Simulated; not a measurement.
# Li_Na (+1) in a 56-atom cell of Na2WO4 (Fd-3m)

Wanted: the geometry of Li_Na at charge +1 in Na2WO4 (Fd-3m), and the states that it brings. We take a cell of 56 host atoms with 1 Na taken out and 1 Li put in.

Program: an electronic-structure code. Level of theory: plane-wave PAW DFT, PBEsol; relaxation and single points of a defect supercell at fixed charge in a uniform background. Results are calculated unless marked as measured.

### Step 1. The structure

The cell holds 56 atoms: 15 Na, 1 Li, 8 W and 32 O. Cell: a = 9.109 Å, b = 9.109 Å, c = 9.109 Å, α = 90.0°, β = 90.0°, γ = 90.0°. It derives from Na2WO4 (space group Fd-3m). Nearest the centre at fractional (0.875, 0.375, 0.625): Li11 at 0.00 Å, O47 at 2.39 Å, O39 at 2.39 Å, O28 at 2.39 Å, O43 at 2.39 Å, O55 at 2.39 Å, O29 at 2.39 Å, Na3 at 3.22 Å. The cell carries charge +1.

Screening for the image-charge correction: ε∞ = 2.87, ε0 = 6.09, from a response run on this crystal (DFPT, PBEsol) at that run's own cell.

The cell's shortest repeat is 9.1 Å.

The total moment is held at 1 μB.

### Step 2. Relaxation, PBEsol

Each atom starts 0.05 Å or so off its site in a random direction: a symmetric start keeps its symmetry, and would miss off-centre moves and Jahn–Teller distortions. Forces are taken at one point at (¼, ¼, ¼). The cell holds 1 electron fewer than the neutral one, with a uniform background that keeps it neutral on the whole. The electron count is odd, so at least one spin is unpaired; this run locks the moment at 1 μB.

The input, qp1_M1.relax/input.yaml:

```yaml
crystal:
  lattice:
    - [9.1091061, 0.0, 0.0]
    - [0.0, 9.1091061, 0.0]
    - [0.0, 0.0, 9.1091061]
  atoms:
    - { symbol: Na, position: [0.125, 0.375, 0.375] }
    - { symbol: Na, position: [0.125, 0.875, 0.875] }
    - { symbol: Na, position: [0.625, 0.375, 0.875] }
    - { symbol: Na, position: [0.625, 0.875, 0.375] }
    - { symbol: Na, position: [0.375, 0.125, 0.375] }
    - { symbol: Na, position: [0.375, 0.625, 0.875] }
    - { symbol: Na, position: [0.875, 0.125, 0.875] }
    - { symbol: Na, position: [0.875, 0.625, 0.375] }
    - { symbol: Na, position: [0.375, 0.375, 0.125] }
    - { symbol: Na, position: [0.375, 0.875, 0.625] }
    - { symbol: Na, position: [0.875, 0.375, 0.625] }
    - { symbol: Na, position: [0.875, 0.875, 0.125] }
    - { symbol: Na, position: [0.125, 0.125, 0.125] }
    - { symbol: Na, position: [0.125, 0.625, 0.625] }
    - { symbol: Na, position: [0.625, 0.125, 0.625] }
    - { symbol: Na, position: [0.625, 0.625, 0.125] }
    - { symbol: W, position: [0.25, 0.25, 0.75] }
    - { symbol: W, position: [0.25, 0.75, 0.25] }
    - { symbol: W, position: [0.75, 0.25, 0.25] }
    - { symbol: W, position: [0.75, 0.75, 0.75] }
    - { symbol: W, position: [0.0, 0.0, 0.5] }
    - { symbol: W, position: [0.0, 0.5, 0.0] }
    - { symbol: W, position: [0.5, 0.0, 0.0] }
    - { symbol: W, position: [0.5, 0.5, 0.5] }
    - { symbol: O, position: [0.36328797, 0.13671203, 0.63671203] }
    - { symbol: O, position: [0.36328797, 0.63671203, 0.13671203] }
    - { symbol: O, position: [0.86328797, 0.13671203, 0.13671203] }
    - { symbol: O, position: [0.86328797, 0.63671203, 0.63671203] }
    - { symbol: O, position: [0.13671203, 0.36328797, 0.63671203] }
    - { symbol: O, position: [0.13671203, 0.86328797, 0.13671203] }
    - { symbol: O, position: [0.63671203, 0.36328797, 0.13671203] }
    - { symbol: O, position: [0.63671203, 0.86328797, 0.63671203] }
    - { symbol: O, position: [0.13671203, 0.13671203, 0.86328797] }
    - { symbol: O, position: [0.13671203, 0.63671203, 0.36328797] }
    - { symbol: O, position: [0.63671203, 0.13671203, 0.36328797] }
    - { symbol: O, position: [0.63671203, 0.63671203, 0.86328797] }
    - { symbol: O, position: [0.36328797, 0.36328797, 0.86328797] }
    - { symbol: O, position: [0.36328797, 0.86328797, 0.36328797] }
    - { symbol: O, position: [0.86328797, 0.36328797, 0.36328797] }
    - { symbol: O, position: [0.86328797, 0.86328797, 0.86328797] }
    - { symbol: O, position: [0.38671203, 0.11328797, 0.11328797] }
    - { symbol: O, position: [0.38671203, 0.61328797, 0.61328797] }
    - { symbol: O, position: [0.88671203, 0.11328797, 0.61328797] }
    - { symbol: O, position: [0.88671203, 0.61328797, 0.11328797] }
    - { symbol: O, position: [0.11328797, 0.38671203, 0.11328797] }
    - { symbol: O, position: [0.11328797, 0.88671203, 0.61328797] }
    - { symbol: O, position: [0.61328797, 0.38671203, 0.61328797] }
    - { symbol: O, position: [0.61328797, 0.88671203, 0.11328797] }
    - { symbol: O, position: [0.11328797, 0.11328797, 0.38671203] }
    - { symbol: O, position: [0.11328797, 0.61328797, 0.88671203] }
    - { symbol: O, position: [0.61328797, 0.11328797, 0.88671203] }
    - { symbol: O, position: [0.61328797, 0.61328797, 0.38671203] }
    - { symbol: O, position: [0.38671203, 0.38671203, 0.38671203] }
    - { symbol: O, position: [0.38671203, 0.88671203, 0.88671203] }
    - { symbol: O, position: [0.88671203, 0.38671203, 0.88671203] }
    - { symbol: O, position: [0.88671203, 0.88671203, 0.38671203] }
  supercell: [1, 1, 1]
  defects: [{ substitution: { at: 10, symbol: Li } }]
total_charge: 1
basis:
  ecutwfc: 420
  xc_grid: 2
hamiltonian:
  xc: pbesol
kpoints:
  mp_grid: { grid: [1, 1, 1], shift: [0.25, 0.25, 0.25] }
magnetization:
  spin_polarized: true
  initial_magnetization: 1
  spin_locking: { lock_magnetization: hard }
scf:
  occupations: { method: fixed }
  max_iter: 100
output:
  forces: true
  charged_corrections: { epsilon: 2.87, static_epsilon: 6.09 }
relax:
  f_tol: 0.02
  max_steps: 80
  random_displacement: { amplitude: 0.05, seed: 4225 }
checkpoint:
  write: "../qp1_M1.relax.run"
  compress: false
  write_wavefunctions: true
  write_every: 100000
```

Started as:

```
dft run input.yaml --threads 4 --pin off --max-ram 7536MiB --backend cpu --events-out ev --progress --plain --runs-dir out
```

Numbers of over 12 decimals in the logs are rounded to 6 here.

The log of the run:

```text
[... repeated set-up lines and file paths are left out, and long positions are rounded to six places ...]
Engine: dft, aarch64-unknown-linux-gnu
Pseudopotentials: kind: paw
Pseudopotential: Na, paw, valence charge 9, recommended cutoff 420 eV (normal), Na.paw
Pseudopotential: Li, paw, valence charge 3, recommended cutoff 420 eV (normal), Li.paw
Pseudopotential: W, paw, valence charge 14, recommended cutoff 420 eV (normal), W.paw
Pseudopotential: O, paw, valence charge 6, recommended cutoff 420 eV (normal), O.paw
Functional definition: PBEsol
  exchange = pbesol_x
  correlation = pbesol_c
Crystal: 56 atoms, lattice volume = 755.835 Å³
Basis set: ecut = 420 eV, 14771 PW (Γ), exchange–correlation on 128×128×128 points (8 copies of the dense FFT grid, shifted against one another)
Bands: 277, of which v1, the nominal top of the filled ones, is band 221 counted from 1 (220 counted from 0)
Symmetry: 1 space group operations
k-points: 1
Non-local potential: Na, projectors of the file, l = 0: 3, l = 1: 2, l = 2: 1
Non-local potential: Li, projectors of the file, l = 0: 3, l = 1: 2, l = 2: 1
Non-local potential: W, projectors of the file, l = 0: 3, l = 1: 2, l = 2: 2, l = 3: 1
Non-local potential: O, projectors of the file, l = 0: 2, l = 1: 2, l = 2: 1
PAW form: soft (Blöchl's): semilocal exchange-correlation on the pseudo side does not see the compensation charge
PAW frozen core: Na, regenerated for the run's functional, and the local potential with it (the file was generated under x = pbe(κ = 0.804, μ = 0.219515), c = pbe(β = 0.066725))
PAW frozen core: W, regenerated for the run's functional, and the local potential with it (the file was generated under x = pbe(κ = 0.804, μ = 0.219515), c = pbe(β = 0.066725))
PAW frozen core: O, regenerated for the run's functional, and the local potential with it (the file was generated under x = pbe(κ = 0.804, μ = 0.219515), c = pbe(β = 0.066725))
PAW one-centre angular grid: Na, 110 points (default); XC on 64 Gauss nodes
PAW one-centre angular grid: Li, 110 points (default); XC on 64 Gauss nodes
PAW one-centre angular grid: W, 590 points (default); XC on 64 Gauss nodes
PAW one-centre angular grid: O, 110 points (default); XC on 64 Gauss nodes
Initial density: superposition of atomic densities (chi_scale 0.1, normalization cell, long waves kept (reshape's long-wave potential 0.30 eV rms))
Starting moments: Σ|m| = 1 μB on 56 of 56 sites
Initial wavefunctions: pseudopotential atomic-orbital guess
Functional: x = pbesol(κ = 0.804, μ = 0.123457), c = pbesol(β = 0.046)
SCF iter   1: F=—  HF=-122436.043460 eV  |F-HF|=—  |Δ(HF+E_count)|=         —  Δρ=5.91e-2 (↑5.68e-2 ↓5.91e-2)  dr2=1.76e2  dr2_m=3.30e-1  M=1.000 μB ∫|m|=1.063 μB  β_m=0.30  ethr=3.10e-3  ⟨swp⟩=5.0  Hψ=1512  notcnv=0  defer=104
preconditioner: auto → Resta (q_TF=auto, 2.494 Å⁻¹)  ε∞=3.7  [insulator: Δε(μ)=0.130 eV  Ē_g=13.056 eV  n_scr=202 (ndim 8)  ℏωp=21.6 eV  f_vac=0.000  ε∞_Penn≈3.7]
spin=Collinear: Resta preconditioning applied to the charge; magnetization (m = ρ↑ − ρ↓) channel mixes plain (no charge-response kernel on spin).
SCF iter   2: F=—  HF=-122400.608140 eV  |F-HF|=—  |Δ(HF+E_count)|=    3.54e1  Δρ=3.32e-2 (↑3.11e-2 ↓3.32e-2)  dr2=4.92e1  dr2_m=9.22e-2  M=1.000 μB ∫|m|=1.081 μB  β_m=0.42  ethr=3.10e-3  ⟨swp⟩=3.0  Hψ=956  notcnv=0  defer=102
SCF iter   3: F=—  HF=-122387.165871 eV  |F-HF|=—  |Δ(HF+E_count)|=    1.34e1  Δρ=2.35e-2 (↑1.46e-2 ↓2.35e-2)  dr2=1.45e1  dr2_m=3.27e-1  M=1.000 μB ∫|m|=1.172 μB  β_m=0.45  ethr=3.10e-3  ⟨swp⟩=3.5  Hψ=1490  notcnv=0  defer=107
SCF iter   4: F=—  HF=-122384.787680 eV  |F-HF|=—  |Δ(HF+E_count)|=    2.38e0  Δρ=1.38e-2 (↑9.19e-3 ↓1.38e-2)  dr2=4.82e0  dr2_m=1.06e-1  M=1.000 μB ∫|m|=1.157 μB  β_m=0.46  ethr=3.10e-3  ⟨swp⟩=2.0  Hψ=714  notcnv=0  defer=108
SCF iter   5: F=—  HF=-122383.746629 eV  |F-HF|=—  |Δ(HF+E_count)|=    1.04e0  Δρ=1.12e-2 (↑4.72e-3 ↓1.12e-2)  dr2=2.15e0  dr2_m=1.38e-1  M=1.000 μB ∫|m|=1.208 μB  β_m=0.48  ethr=1.09e-3  ⟨swp⟩=3.5  Hψ=871  notcnv=0  defer=102
SCF iter   6: F=—  HF=-122383.580151 eV  |F-HF|=—  |Δ(HF+E_count)|=   1.66e-1  Δρ=9.91e-3 (↑3.32e-3 ↓9.91e-3)  dr2=1.48e0  dr2_m=1.17e-1  M=1.000 μB ∫|m|=1.215 μB  β_m=0.44  ethr=4.87e-4  ⟨swp⟩=2.5  Hψ=691  notcnv=0  defer=107
SCF iter   7: F=—  HF=-122383.451149 eV  |F-HF|=—  |Δ(HF+E_count)|=   1.29e-1  Δρ=7.48e-3 (↑1.83e-3 ↓7.48e-3)  dr2=7.31e-1  dr2_m=8.19e-2  M=1.000 μB ∫|m|=1.214 μB  β_m=0.40  ethr=3.37e-4  ⟨swp⟩=2.0  Hψ=541  notcnv=0  defer=108
SCF iter   8: F=—  HF=-122383.450691 eV  |F-HF|=—  |Δ(HF+E_count)|=   4.58e-4  Δρ=6.35e-3 (↑1.62e-3 ↓6.35e-3)  dr2=4.87e-1  dr2_m=6.79e-2  M=1.000 μB ∫|m|=1.225 μB  β_m=0.43  ethr=1.66e-4  ⟨swp⟩=2.0  Hψ=594  notcnv=0  defer=109
SCF iter   9: F=—  HF=-122383.449474 eV  |F-HF|=—  |Δ(HF+E_count)|=   1.22e-3  Δρ=7.06e-3 (↑1.68e-3 ↓7.06e-3)  dr2=6.38e-1  dr2_m=7.26e-2  M=1.000 μB ∫|m|=1.217 μB  β_m=0.35  ethr=1.10e-4  ⟨swp⟩=2.0  Hψ=493  notcnv=0  defer=108
SCF iter  10: F=—  HF=-122383.434019 eV  |F-HF|=—  |Δ(HF+E_count)|=   1.55e-2  Δρ=3.80e-3 (↑8.43e-4 ↓3.80e-3)  dr2=1.62e-1  dr2_m=2.33e-2  M=1.000 μB ∫|m|=1.219 μB  β_m=0.33  ethr=1.10e-4  ⟨swp⟩=2.0  Hψ=461  notcnv=0  defer=108
SCF iter  11: F=—  HF=-122383.427502 eV  |F-HF|=—  |Δ(HF+E_count)|=   6.52e-3  Δρ=2.35e-3 (↑5.88e-4 ↓2.35e-3)  dr2=5.67e-2  dr2_m=9.63e-3  M=1.000 μB ∫|m|=1.209 μB  β_m=0.36  ethr=3.68e-5  ⟨swp⟩=2.0  Hψ=462  notcnv=0  defer=109
SCF iter  12: F=—  HF=-122383.428595 eV  |F-HF|=—  |Δ(HF+E_count)|=   1.09e-3  Δρ=2.75e-3 (↑3.59e-4 ↓2.75e-3)  dr2=6.17e-2  dr2_m=1.28e-2  M=1.000 μB ∫|m|=1.214 μB  β_m=0.34  ethr=1.29e-5  ⟨swp⟩=2.5  Hψ=463  notcnv=0  defer=109
SCF iter  13: F=—  HF=-122383.428580 eV  |F-HF|=—  |Δ(HF+E_count)|=   1.48e-5  Δρ=1.45e-3 (↑2.76e-4 ↓1.45e-3)  dr2=2.57e-2  dr2_m=3.45e-3  M=1.000 μB ∫|m|=1.210 μB  β_m=0.32  ethr=1.29e-5  ⟨swp⟩=1.5  Hψ=459  notcnv=0  defer=109
SCF iter  14: F=—  HF=-122383.428687 eV  |F-HF|=—  |Δ(HF+E_count)|=   1.07e-4  Δρ=1.19e-3 (↑2.40e-4 ↓1.19e-3)  dr2=1.41e-2  dr2_m=2.38e-3  M=1.000 μB ∫|m|=1.212 μB  β_m=0.29  ethr=5.84e-6  ⟨swp⟩=2.0  Hψ=463  notcnv=0  defer=108
SCF iter  15: F=—  HF=-122383.428568 eV  |F-HF|=—  |Δ(HF+E_count)|=   1.19e-4  Δρ=7.45e-4 (↑1.79e-4 ↓7.45e-4)  dr2=5.14e-3  dr2_m=9.65e-4  M=1.000 μB ∫|m|=1.213 μB  β_m=0.31  ethr=3.19e-6  ⟨swp⟩=1.0  Hψ=458  notcnv=0  defer=106
SCF iter  16: F=—  HF=-122383.430379 eV  |F-HF|=—  |Δ(HF+E_count)|=   1.81e-3  Δρ=6.59e-4 (↑9.20e-5 ↓6.59e-4)  dr2=4.36e-3  dr2_m=7.76e-4  M=1.000 μB ∫|m|=1.214 μB  β_m=0.28  ethr=1.16e-6  ⟨swp⟩=1.0  Hψ=572  notcnv=0  defer=104
[...]
SCF iter   9: F=—  HF=-122384.641339 eV  |F-HF|=—  |Δ(HF+E_count)|=   3.13e-7  Δρ=2.37e-5 (↑7.46e-6 ↓2.37e-5)  dr2=5.86e-6  dr2_m=1.00e-6  M=1.000 μB ∫|m|=1.236 μB  β_m=0.33  ethr=3.70e-9  ⟨swp⟩=2.0  Hψ=571  notcnv=0  defer=90
SCF iter  10: F=—  HF=-122384.641339 eV  |F-HF|=—  |Δ(HF+E_count)|=   1.70e-7  Δρ=1.15e-5 (↑4.40e-6 ↓1.15e-5)  dr2=9.85e-7  dr2_m=2.73e-7  M=1.000 μB ∫|m|=1.236 μB  β_m=0.36  ethr=1.33e-9  ⟨swp⟩=2.0  Hψ=586  notcnv=0  defer=90
SCF iter  11: F=—  HF=-122384.641339 eV  |F-HF|=—  |Δ(HF+E_count)|=   1.52e-7  Δρ=6.00e-6 (↑3.04e-6 ↓6.00e-6)  dr2=3.10e-7  dr2_m=6.74e-8  M=1.000 μB ∫|m|=1.236 μB  β_m=0.43  ethr=2.23e-10  ⟨swp⟩=2.0  Hψ=557  notcnv=0  defer=90
SCF iter  12: F=—  HF=-122384.641339 eV  |F-HF|=—  |Δ(HF+E_count)|=   7.96e-8  Δρ=4.88e-6 (↑1.44e-6 ↓4.88e-6)  dr2=2.35e-7  dr2_m=3.89e-8  M=1.000 μB ∫|m|=1.236 μB  β_m=0.39  ethr=7.03e-11  ⟨swp⟩=2.0  Hψ=655  notcnv=0  defer=90
iter 13 did not close the SCF: its close was put off for a magnetic moment that had not settled (scf_convergence_deferred on its scf_iter line)
SCF iter  13: F=-122384.641339 eV  HF=-122384.641339 eV  |F-HF|=6.22e-8  |Δ(HF+E_count)|=   7.99e-9  Δρ=3.00e-6 (↑9.73e-7 ↓3.00e-6)  dr2=9.58e-8  dr2_m=1.37e-8  M=1.000 μB ∫|m|=1.236 μB  β_m=0.34  ethr=2.27e-11  ⟨swp⟩=2.0  Hψ=1271  notcnv=0
iter 14 did not close the SCF: its close was put off for a magnetic moment that had not settled (scf_convergence_deferred on its scf_iter line)
SCF iter  14: F=-122384.641339 eV  HF=-122384.641339 eV  |F-HF|=1.12e-8  |Δ(HF+E_count)|=   1.82e-9  Δρ=1.50e-6 (↑5.64e-7 ↓1.50e-6)  dr2=2.31e-8  dr2_m=4.06e-9  M=1.000 μB ∫|m|=1.236 μB  β_m=0.35  ethr=2.17e-11  ⟨swp⟩=2.0  Hψ=1104  notcnv=0
iter 15 did not close the SCF: its close was put off for a magnetic moment that had not settled (scf_convergence_deferred on its scf_iter line)
SCF iter  15: F=-122384.641339 eV  HF=-122384.641339 eV  |F-HF|=7.32e-9  |Δ(HF+E_count)|=   3.39e-9  Δρ=1.14e-6 (↑3.92e-7 ↓1.14e-6)  dr2=1.23e-8  dr2_m=1.90e-9  M=1.000 μB ∫|m|=1.236 μB  β_m=0.34  ethr=5.24e-12  ⟨swp⟩=1.0  Hψ=1130  notcnv=0
iter 16 did not close the SCF: its close was put off for a magnetic moment that had not settled (scf_convergence_deferred on its scf_iter line)
SCF iter  16: F=-122384.641339 eV  HF=-122384.641339 eV  |F-HF|=3.64e-10  |Δ(HF+E_count)|=  3.78e-10  Δρ=5.00e-7 (↑2.57e-7 ↓5.00e-7)  dr2=2.24e-9  dr2_m=5.02e-10  M=1.000 μB ∫|m|=1.236 μB  β_m=0.42  ethr=2.80e-12  ⟨swp⟩=1.0  Hψ=1026  notcnv=0
SCF iter  17: F=-122384.641339 eV  HF=-122384.641339 eV  |F-HF|=2.04e-9  |Δ(HF+E_count)|=  7.42e-10  Δρ=5.25e-7 (↑1.81e-7 ↓5.25e-7)  dr2=2.95e-9  dr2_m=3.73e-10  M=1.000 μB ∫|m|=1.236 μB  ethr=1.00e-12  ⟨swp⟩=1.0  Hψ=1121  notcnv=0
SCF 5 converged in 17 iterations: F = -122384.641339 eV  dr2 = 2.95e-9
relax step   5: F+E_penalty+E_count = -122384.64133898 eV  Δ(F+E_penalty+E_count) = -1.807e-3 eV  max|allowed force component| = 1.760e-2 eV/Å  Δτ_max = 0.0111 Å  (17 SCF iters, accepted)
NSCF: frozen V_eff on 1 k-points
the band table was solved once a step of the walk had ended and its energy, with any forces and stress, was formed, with the checks that follow a solve (2240 applications of the Hamiltonian). They found nothing against the state; [...]
SCF converged after 17 iterations
Stability checked in part: among states of this total moment the steps that led to this state did not find it unstable. No probe was made; neither looks for a lower state of another moment (fixed_total_moment; see scf.lower_state_search)
Magnetization: 1.0000 μB (221.0000 up, 220.0000 down)
Absolute magnetization: 1.2366 μB (∫|ρ↑−ρ↓|, with the PAW one-centre terms)
Spin contamination: 0.0011 ħ² per cell (⟨S²⟩ above its minimum at these occupations)
Per-site moments (μB) at R_I (Å): [(0.000371313, 0.983796), (0.000296608, 0.980169), (0.000353297, 0.982586), [... 53 left out ...]
Free energy (F): -122384.641339 eV
Harris-Foulkes:  -122384.641339 eV  (|F-HF|=2.04e-9)
Internal energy: -122384.641339 eV  (E = F + TS)
E sigma→0 (E₀):  -122384.641339 eV
Fermi energy:    4.198625 (↑ 4.168538, ↓ 4.198625) eV
--- Per-component energies (eV) ---
  E_band       = -5754.124219
  E_kinetic    = 10973.664424
  E_local      = -39449.507507  (includes V_loc(G=0)·N_el)
  E_nonlocal   = 3269.886683
  E_hartree    = 13905.201315
  E_xc         = -5010.782124
  E_vxc        = -5618.318927  (∫ρ·V_xc dr)
  E_paw        = -76174.749382  (= ΣΔE_a)
  E_vpaw       = -2740.330293  (= ΣTr[D̂ρ^β])
  E_aug_tail   = 0.078711  (compensation charges beyond the density's cutoff)
  E_ewald      = -29902.157416
  E_core_change = 3.723957  (= ΣΔE_core)
  E_smearing   = -0.000000  (= −TS)
  E_closure    = -0.000000  (closes the sum)
  E_deformation_potential = 14.148288  (in the stress; not in F)
  Σ components = -122384.641339   (vs F -122384.641339, Δ=0.00e0)
--- Forces (eV/Å), atoms counted from 1 ---
  atom   1  Na    -0.00393851     0.00022586    -0.00283522
  atom   2  Na    -0.00195583     0.00061669    -0.00328722
  atom   3  Na    -0.00679171     0.00237422    -0.00378559
  [... 3 atoms left out ...]
  atom   7  Na    -0.00347401     0.00034626     0.00347541
  [... 3 atoms left out ...]
  atom  11  Li    -0.01237092    -0.00729528     0.00917081
  [... 3 atoms left out ...]
  atom  15  Na     0.00025523    -0.00035130    -0.00358487
  [... 12 atoms left out ...]
  atom  28  O      0.00259232    -0.00191026     0.00138971
  atom  29  O      0.00151994     0.00226885    -0.00211553
  [... 9 atoms left out ...]
  atom  39  O      0.00381934    -0.00122923     0.00002508
  [... 3 atoms left out ...]
  atom  43  O      0.01186008    -0.00573630    -0.00869923
  [... 3 atoms left out ...]
  atom  47  O     -0.00855317     0.00864726    -0.00519848
  [... 7 atoms left out ...]
  atom  55  O      0.01023375     0.00857369     0.01275194
  [... 1 atom left out ...]
  max |Σ_I F_I| component: 1.89e-4 eV/Å
--- Charged-cell corrections in eV (Makov–Payne, q = +1.000 e, ε = 6.090) ---
  F (periodic)     = -122384.641339  (uncorrected; the corrections below are reported, never added to it)
  E_corr1          = +0.368242  (monopole, q²α_M/2εL)
  F Makov-Payne    = -122384.273097  (F + E_corr1; no measured alignment; for a localised charge, not one spread in a band: unchecked)
  no potential alignment in this run, which stands beside a crystal: run the host's input off dft write-host-input, and read the two finished runs by dft place-levels (neither reads a slab, a wire or a sheet, whose cell leaves a vacuum)
--- Band table (eV) ---
  k-point 0 ↑: bands = ["-68.6207", "-68.6200", "-68.6185", "-68.6184", [... 269 left out ...] "14.3577", "14.3692", "14.4215", "14.6334"]
  k-point 0 ↓: bands = ["-68.6258", "-68.6251", "-68.6238", "-68.6237", [... 269 left out ...] "14.3656", "14.3769", "14.4312", "14.6430"]
--- Relaxed structure (5 steps of the walk, 5 accepted, 0 SCFs on fresh bases) ---
  F+E_penalty+E_count = -122384.64133898 eV   max|allowed force component| = 1.760e-2 eV/Å
  atoms:
    - { symbol: Na, position: [0.122780, 0.374581, 0.377703] }
    - { symbol: Na, position: [0.125305, 0.874817, 0.876797] }
    - { symbol: Na, position: [0.626178, 0.375152, 0.874367] }
    [... 3 atoms left out ...]
    - { symbol: Na, position: [0.874913, 0.126869, 0.873465] }
    [... 3 atoms left out ...]
    - { symbol: Li, position: [0.872229, 0.378445, 0.625051] }
    [... 3 atoms left out ...]
    - { symbol: Na, position: [0.625834, 0.126621, 0.625633] }
    [... 12 atoms left out ...]
    - { symbol: O, position: [0.861070, 0.625913, 0.638912] }
    - { symbol: O, position: [0.125662, 0.361969, 0.639446] }
    [... 9 atoms left out ...]
    - { symbol: O, position: [0.860792, 0.362005, 0.375988] }
    [... 3 atoms left out ...]
    - { symbol: O, position: [0.886991, 0.123212, 0.611899] }
    [... 3 atoms left out ...]
    - { symbol: O, position: [0.623625, 0.388194, 0.612123] }
    [... 7 atoms left out ...]
    - { symbol: O, position: [0.887592, 0.388529, 0.875231] }
    [... 1 atom left out ...]
```

The job ended after 3.3 min (4 threads of Arm Neoverse V1, shared host; peak memory 2.4 GiB).

Step by step:

```tsv
step	energy less that of the first step (eV)	largest force component (eV/Å)
1	0.0000	4.0903
2	-1.0826	0.7656
3	-1.1881	0.1725
4	-1.2092	0.0659
5	-1.2110	0.0176
```

The atoms that moved most (Å, from the sites as typed, ahead of the random displacement, the mean shift of all atoms taken out):

```tsv
atom	dx	dy	dz	length
O55	0.014	0.016	-0.110	0.113
O39	-0.016	-0.012	0.110	0.112
O47	0.101	0.013	-0.016	0.103
O28	-0.014	-0.099	0.014	0.101
O29	-0.094	-0.012	0.019	0.097
O43	0.009	0.090	-0.018	0.092
W19	0.010	0.011	0.054	0.056
W22	-0.010	-0.010	-0.053	0.055
```

The largest force component ends at 0.0176 eV/Å, within the tolerance of 0.02 eV/Å. The energy fell by 1.21 eV, counted from the randomly displaced start.

Neighbours of Li11 at the end:

```tsv
atom	distance (Å)
O28	2.260
O47	2.269
O39	2.276
O55	2.285
O29	2.317
O43	2.332
Na8	3.178
Na3	3.191
Na14	3.192
Na1	3.207
Na15	3.209
Na7	3.221
```

(Continued in part 2 of 2.)

[Logs are printed without paths, hosts, clocks, repeated set-up lines and the standing remarks that a program may print on its own settings, such as how far it seeks lower states.]

[Hosts, paths, dates, database ids (printed as entryN), source tags and the programs' standing remarks are cut or masked in the printed files.]

[A defect's name tells the site on which it was built; relaxed atoms can leave that site.]

[For some hosts the program warned that the k-mesh of the response run may be too coarse for force constants and the static dielectric constant; such warnings are not shown here.]
